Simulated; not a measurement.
# Band gap of LiH (Fm-3m) from density functionals to GW, part 2 of 2

Aim: the gap of LiH (Fm-3m) at several levels of theory on one structure, with the time that each takes.

Density functionals, hybrids and G0W0, plane waves, PAW. Known limits of the many-body steps: finite bands, screening cutoff and k mesh; no spin-orbit coupling in G0W0.

So far. Step 7 (DDH-PBE0 on the 6×6×6 mesh): Over mesh and listed points the gap is 4.579 eV, direct, at k = (0.500, 0.000, 0.500). DDH-PBE0 against PBE0: 4.579 − 4.697 = −0.118 eV, with the same mesh, files and cutoff, and both edges at the same k points. Step 8 (G0W0@PBE, 6×6×6 mesh, 108 empty bands, screening to 200 …): Over 4 of 16 irreducible mesh points the G0W0 gap is 4.885 eV, direct, at k = (0.000, -0.500, -0.500). The PBE gap of this run on the mesh is 3.018 eV.

The database entry behind the starting cell differs from later determinations by our own check (the deuteride, about 0.2 % short), so it need not match the best structure at ambient conditions.

In doubt: masses and optical values from hybrid runs of this build are listed as unsure (steps 9, 10), which bears on the screening that GW takes from such a start.

### 9. G0W0@HSE06, 6×6×6 mesh, 50 empty bands, screening to 120 eV

This step: G0W0 on HSE06, plane waves, PAW.

The input, input.yaml:

```yaml
crystal:
  lattice:
    - [0.0, 2.03675, 2.03675]
    - [2.03675, 0.0, 2.03675]
    - [2.03675, 2.03675, 0.0]
  atoms:
    - { symbol: Li, position: [0.0, 0.0, 0.0] }
    - { symbol: H, position: [0.5, 0.5, 0.5] }
kpoints:
  mp_grid: { grid: [6, 6, 6] }
hamiltonian:
  xc: hse06
scf:
  occupations: { method: fixed }
gw:
  n_empty_bands: 50
  ecut_chi: 120
  qp_bands: [v2, c2]
  qp_kpoints: band_edges
  screening: { model: contour_deformation }
```

Run with:

```
$ dft run input.yaml --threads 3 --pin off --max-ram 92160MiB --backend cuda --events-out ev --progress --plain --runs-dir out --devices 1 --max-vram 13GiB  # rebuilt from the run's record
```

Numbers of over 12 decimals in the logs are rounded to 6 here.

What it wrote:

```text
GPUs: using 1 of 1 available (devices: 1).
[...]
GPU FFT provider: cuFFT
GPU libraries: cuBLAS 13.8.2, cuFFT 12.4.0, cuSOLVER 12.3.4
Crystal: 2 atoms, lattice volume = 16.898 Å³
Basis set: ecut = 420 eV, 331 PW (Γ)
Bands: 6, of which v1, the nominal top of the filled ones, is band 2 counted from 1 (1 counted from 0)
Symmetry: 48 space group operations
[...]
k-points: 16 of 216
[...]
12     3      3.7976    -3.5360    -3.3094    -7.2909  0.8260     4.2451     4.2430  root
    12     4     11.7356    -2.5901    -4.4401    -7.4688  0.7744    12.1761    12.1742  root
    15     1    -47.4703   -44.7998     7.0402   -32.7611  0.7791   -53.0281   -52.4688  root ?
    15     2     -0.3649   -14.6132     1.8018   -11.8436  0.7899    -1.3448    -1.3327  root
    15     3      4.8419    -3.2882    -3.5107    -7.2473  0.8222     5.2926     5.2903  root
    15     4      7.9029    -2.7495    -4.0021    -7.1755  0.8047     8.3296     8.3268  root
[key lines of the parts left out:]
Free energy (F): -221.531097 eV
Fermi energy:    -0.202522 eV
```

Elapsed: 18 s, on 1 × NVIDIA H100 80GB HBM3 (shared by 6 runs) with 3 threads of AMD EPYC 7R13 (Zen 3), shared host; peak memory 1.1 GiB.

This step gave:

```yaml
bands_summed: 52
rpa_eps_infinity_on_this_mesh_eigenvalues: 3.394, 3.394, 3.394
plane_waves_in_the_screening_matrix: 59
g0w0_gap_over_the_corrected_points: 5.419 eV
k_of_the_valence_top: 0, -0.5, -0.5
k_of_the_conduction_bottom: 0, -0.5, -0.5
starting_gap_on_the_mesh: 4.000 eV
z_at_the_valence_top: 0.7910
z_at_the_conduction_bottom: 0.8260
least_direct_g0w0_gap_over_the_corrected_points: 5.419 eV
```

Over 4 of 16 irreducible mesh points the G0W0 gap is 5.419 eV, direct, at k = (0.000, -0.500, -0.500). The HSE06 gap of this run on the mesh is 4.000 eV. The two states that bound the G0W0 gap lie that far apart at the start, so the correction of the gap is 5.419 − 4.000 = +1.419 eV. G0W0@HSE06 against G0W0@PBE with 52 bands (a further run, in the table below): 5.419 − 4.801 = +0.618 eV, with the same mesh, files and cutoffs, and both edges at the same k points. The program marks 4 of the 16 corrected levels as in doubt (energies apart), neither edge state among them.

### 10. G0W0@PBE0, 6×6×6 mesh, 50 empty bands, screening to 120 eV

This step: G0W0 on PBE0, plane waves, PAW.

Edit input.yaml of step 9 so:

```diff
@@ -11,3 +11,3 @@
 hamiltonian:
-  xc: hse06
+  xc: pbe0
 scf:
```

What it wrote:

```text
GPUs: using 1 of 1 available (devices: 1).
[...]
GPU FFT provider: cuFFT
GPU libraries: cuBLAS 13.8.2, cuFFT 12.4.0, cuSOLVER 12.3.4
Crystal: 2 atoms, lattice volume = 16.898 Å³
Basis set: ecut = 420 eV, 331 PW (Γ)
Bands: 6, of which v1, the nominal top of the filled ones, is band 2 counted from 1 (1 counted from 0)
Symmetry: 48 space group operations
[...]
k-points: 16 of 216
[...]
12     3      4.1315    -3.5286    -3.1982    -6.9544  0.8386     4.3596     4.3592  root
    12     4     12.1280    -2.5882    -4.2397    -7.0739  0.7958    12.3751    12.3740  root
    15     1    -47.8979   -44.8008     6.9960   -33.1880  0.7950   -53.3438   -52.5147  root ?
    15     2     -0.7326   -14.6194     1.6669   -12.2134  0.8049    -1.4774    -1.4717  root
    15     3      5.1890    -3.2824    -3.3873    -6.8975  0.8351     5.4173     5.4168  root
    15     4      8.2729    -2.7459    -3.8456    -6.8022  0.8198     8.4842     8.4836  root
[key lines of the parts left out:]
Free energy (F): -221.574172 eV
Fermi energy:    -0.565155 eV
```

Wall time 18 s (1 × NVIDIA H100 80GB HBM3 (shared by 6 runs) with 3 threads); peak memory 1.1 GiB.

Numbers from this step:

```
bands summed                                    : 52
RPA ε∞ on this mesh (eigenvalues)               : 3.148, 3.148, 3.148
plane waves in the screening matrix             : 59
G0W0 gap over the corrected points              : 5.671 eV
k of the valence top                            : 0, -0.5, -0.5
k of the conduction bottom                      : 0, -0.5, -0.5
starting gap on the mesh                        : 4.697 eV
Z at the valence top                            : 0.8059
Z at the conduction bottom                      : 0.8386
least direct G0W0 gap over the corrected points : 5.671 eV
```

Over 3 of 16 irreducible mesh points the G0W0 gap is 5.671 eV, direct, at k = (0.000, -0.500, -0.500). The PBE0 gap of this run on the mesh is 4.697 eV. The two states that bound the G0W0 gap lie that far apart at the start, so the correction of the gap is 5.671 − 4.697 = +0.974 eV. G0W0@PBE0 against G0W0@HSE06 with 52 bands: 5.671 − 5.419 = +0.252 eV, with the same mesh, files and cutoffs, and both edges at the same k points. The program marks 3 of the 12 corrected levels as in doubt (energies apart), neither edge state among them.

### 11. All levels together

Each gap is the least one over the points named; times are wall times on shared hosts, not benchmarks. A G0W0 time includes the run's own self-consistent start. Runs with listed points see these and the mesh alone, so an edge that moves elsewhere is missed. Rows marked * are further runs, not shown as steps, whose inputs differ from the G0W0 step on the same start in the columns given; solver thresholds can differ too. Symmetry makes (0.500, 0.000, 0.500) and (0.000, -0.500, -0.500) one point.

```
     level      mesh       files, cutoff  bands summed, screening                           points  gap (eV)              valence top        conduction bottom  least direct gap (eV)   time
       LDA  10×10×10  soft_2 PAW, 420 eV                        -           mesh and listed points     2.656    (0.500, 0.000, 0.500)    (0.500, 0.000, 0.500)                  2.656    4 s
       PBE  10×10×10  soft_2 PAW, 420 eV                        -                    mesh and path     3.020    (0.500, 0.000, 0.500)    (0.500, 0.000, 0.500)                  3.020  5.9 s
    r2SCAN  10×10×10  soft_2 PAW, 500 eV                        -           mesh and listed points     3.659    (0.500, 0.000, 0.500)    (0.500, 0.000, 0.500)                  3.659    5 s
     HSE06     6×6×6  soft_2 PAW, 420 eV                        -           mesh and listed points     4.000    (0.500, 0.000, 0.500)    (0.500, 0.000, 0.500)                  4.000   14 s
      PBE0     6×6×6  soft_2 PAW, 420 eV                        -           mesh and listed points     4.697    (0.500, 0.000, 0.500)    (0.500, 0.000, 0.500)                  4.697  7.7 s
  DDH-PBE0     6×6×6  soft_2 PAW, 420 eV                        -           mesh and listed points     4.579    (0.500, 0.000, 0.500)    (0.500, 0.000, 0.500)                  4.579   13 s
 G0W0@PBE*     6×6×6  soft_2 PAW, 420 eV                19, 60 eV  4 of 16 irreducible mesh points     4.624  (0.000, -0.500, -0.500)  (0.000, -0.500, -0.500)                  4.624  7.8 s
 G0W0@PBE*     6×6×6  soft_2 PAW, 420 eV               52, 120 eV  4 of 16 irreducible mesh points     4.801  (0.000, -0.500, -0.500)  (0.000, -0.500, -0.500)                  4.801  9.1 s
  G0W0@PBE     6×6×6  soft_2 PAW, 420 eV              110, 200 eV  4 of 16 irreducible mesh points     4.885  (0.000, -0.500, -0.500)  (0.000, -0.500, -0.500)                  4.885   15 s
 G0W0@PBE*     4×4×4  soft_2 PAW, 420 eV               52, 120 eV   4 of 8 irreducible mesh points     4.645  (0.000, -0.500, -0.500)  (0.000, -0.500, -0.500)                  4.645  5.4 s
G0W0@HSE06     6×6×6  soft_2 PAW, 420 eV               52, 120 eV  4 of 16 irreducible mesh points     5.419  (0.000, -0.500, -0.500)  (0.000, -0.500, -0.500)                  5.419   18 s
 G0W0@PBE0     6×6×6  soft_2 PAW, 420 eV               52, 120 eV  3 of 16 irreducible mesh points     5.671  (0.000, -0.500, -0.500)  (0.000, -0.500, -0.500)                  5.671   18 s
```

### 12. Outcome

| Item | Value |
| --- | --- |
| LDA, over mesh and listed points | 2.656 eV |
| PBE, over mesh and path | 3.020 eV |
| r2SCAN, over mesh and listed points | 3.659 eV |
| HSE06, over mesh and listed points | 4.000 eV |
| PBE0, over mesh and listed points | 4.697 eV |
| DDH-PBE0, over mesh and listed points | 4.579 eV |
| G0W0@PBE (110 bands, 6×6×6), over 4 of 16 irreducible mesh points | 4.885 eV |
| G0W0@HSE06, over 4 of 16 irreducible mesh points | 5.419 eV |
| G0W0@PBE0, over 3 of 16 irreducible mesh points | 5.671 eV |
| known limits | finite bands, screening cutoff and k mesh; no spin-orbit coupling in G0W0 |

What this shows: The rows run from 2.656 eV (LDA) to 5.671 eV (G0W0@PBE0). They differ in mesh, plane-wave cutoff, bands and screening cutoff of G0W0 and the points over which the gap was sought as well as in level, so only pairs that share these are like for like. PBE against LDA: 3.020 − 2.656 = +0.364 eV, with the same mesh, files and cutoff, and both edges at the same k points. PBE0 against HSE06: 4.697 − 4.000 = +0.697 eV, with the same mesh, files and cutoff, and both edges at the same k points. DDH-PBE0 against PBE0: 4.579 − 4.697 = −0.118 eV, with the same mesh, files and cutoff, and both edges at the same k points. G0W0@HSE06 against G0W0@PBE with 52 bands: 5.419 − 4.801 = +0.618 eV, with the same mesh, files and cutoffs, and both edges at the same k points. G0W0@PBE0 against G0W0@HSE06 with 52 bands: 5.671 − 5.419 = +0.252 eV, with the same mesh, files and cutoffs, and both edges at the same k points. The dielectric-dependent hybrid took 0.233 of exact exchange, against 0.25 in PBE0. G0W0@PBE (110 bands, 6×6×6) moves the gap of its own start on the mesh by 4.885 − 3.018 = +1.867 eV, between the same two levels. Both edges that PBE shows over mesh and path lie at k points where levels were corrected. Levels at other points were not corrected, so a lower G0W0 gap elsewhere in the zone is not ruled out. G0W0@HSE06 moves the gap of its own start on the mesh by 5.419 − 4.000 = +1.419 eV, between the same two levels. Both edges that HSE06 shows over mesh and listed points lie at k points where levels were corrected. Levels at other points were not corrected, so a lower G0W0 gap elsewhere in the zone is not ruled out. G0W0@PBE0 moves the gap of its own start on the mesh by 5.671 − 4.697 = +0.974 eV, between the same two levels. Both edges that PBE0 shows over mesh and listed points lie at k points where levels were corrected. Levels at other points were not corrected, so a lower G0W0 gap elsewhere in the zone is not ruled out. For G0W0@PBE: from 19 bands and 60 eV to 110 bands and 200 eV the gap moves by 4.885 − 4.624 = +0.261 eV (rung by rung 4.624, 4.801, 4.885 eV); bands and screening cutoff rise together, so their parts are not told apart. A line in one over the bands through the two highest rungs gives 4.885 + (4.885 − 4.801) × 52 / (110 − 52) = 4.960 eV, and through the pair below 4.801 + (4.801 − 4.624) × 19 / (52 − 19) = 4.903 eV. The two differ by 0.057 eV, not under the 0.030 eV asked, so the law does not hold well over these rungs and the limit is not known. The other G0W0 rows are shown at one basis each (52 bands), so their distance from the limit is not known here. With the 4×4×4 mesh in place of the 6×6×6 mesh and all else as in the G0W0@PBE row with 52 bands, the gap differs by 4.645 − 4.801 = −0.156 eV, and that of the start by 3.009 − 3.018 = −0.009 eV. For G0W0@PBE (110 bands, 6×6×6): the program marks 4 of the 16 corrected levels as in doubt (energies apart, Σc rises), neither edge state among them. For G0W0@HSE06: the program marks 4 of the 16 corrected levels as in doubt (energies apart), neither edge state among them. For G0W0@PBE0: the program marks 3 of the 12 corrected levels as in doubt (energies apart), neither edge state among them. The G0W0 runs are scalar-relativistic. G0W0@PBE runs of this series with other atomic data on the same mesh, not shown as steps, give 4.796 eV (hard PAW, 800 eV, 52 bands, screening to 120 eV; the table's row with the same empty bands and screening cutoff has 4.801 eV); where bands and cutoffs differ too, the part of the files is not isolated.

[Paths, hosts, dates, memory and timing lines, banners, echoed tables and standing remarks are left out of the program output.]

[Logs are printed without paths, hosts, clocks, repeated set-up lines and the standing remarks that a program may print on its own settings, such as how far it seeks lower states.]

[Runs of the session that timed out or met a known fault of the program may be left out.]

[Cells called generated may have been cut or substituted from an entry of the Crystallography Open Database or the Materials Project.]

[Hosts, paths, dates, database ids (printed as entryN), source tags and the programs' standing remarks are cut or masked in the printed files.]

[Where an RPA ε∞ is given, it is that of the G0W0 mesh and is not shown converged in it. Names of k-points follow the symmetry that the program found, which can be lower than the space group named. Band edges on a path are those of the sampled points; other points can move an edge, and change direct to indirect where valleys lie close.]

[Hybrid gaps are those of their k-mesh and are not shown converged in it.]
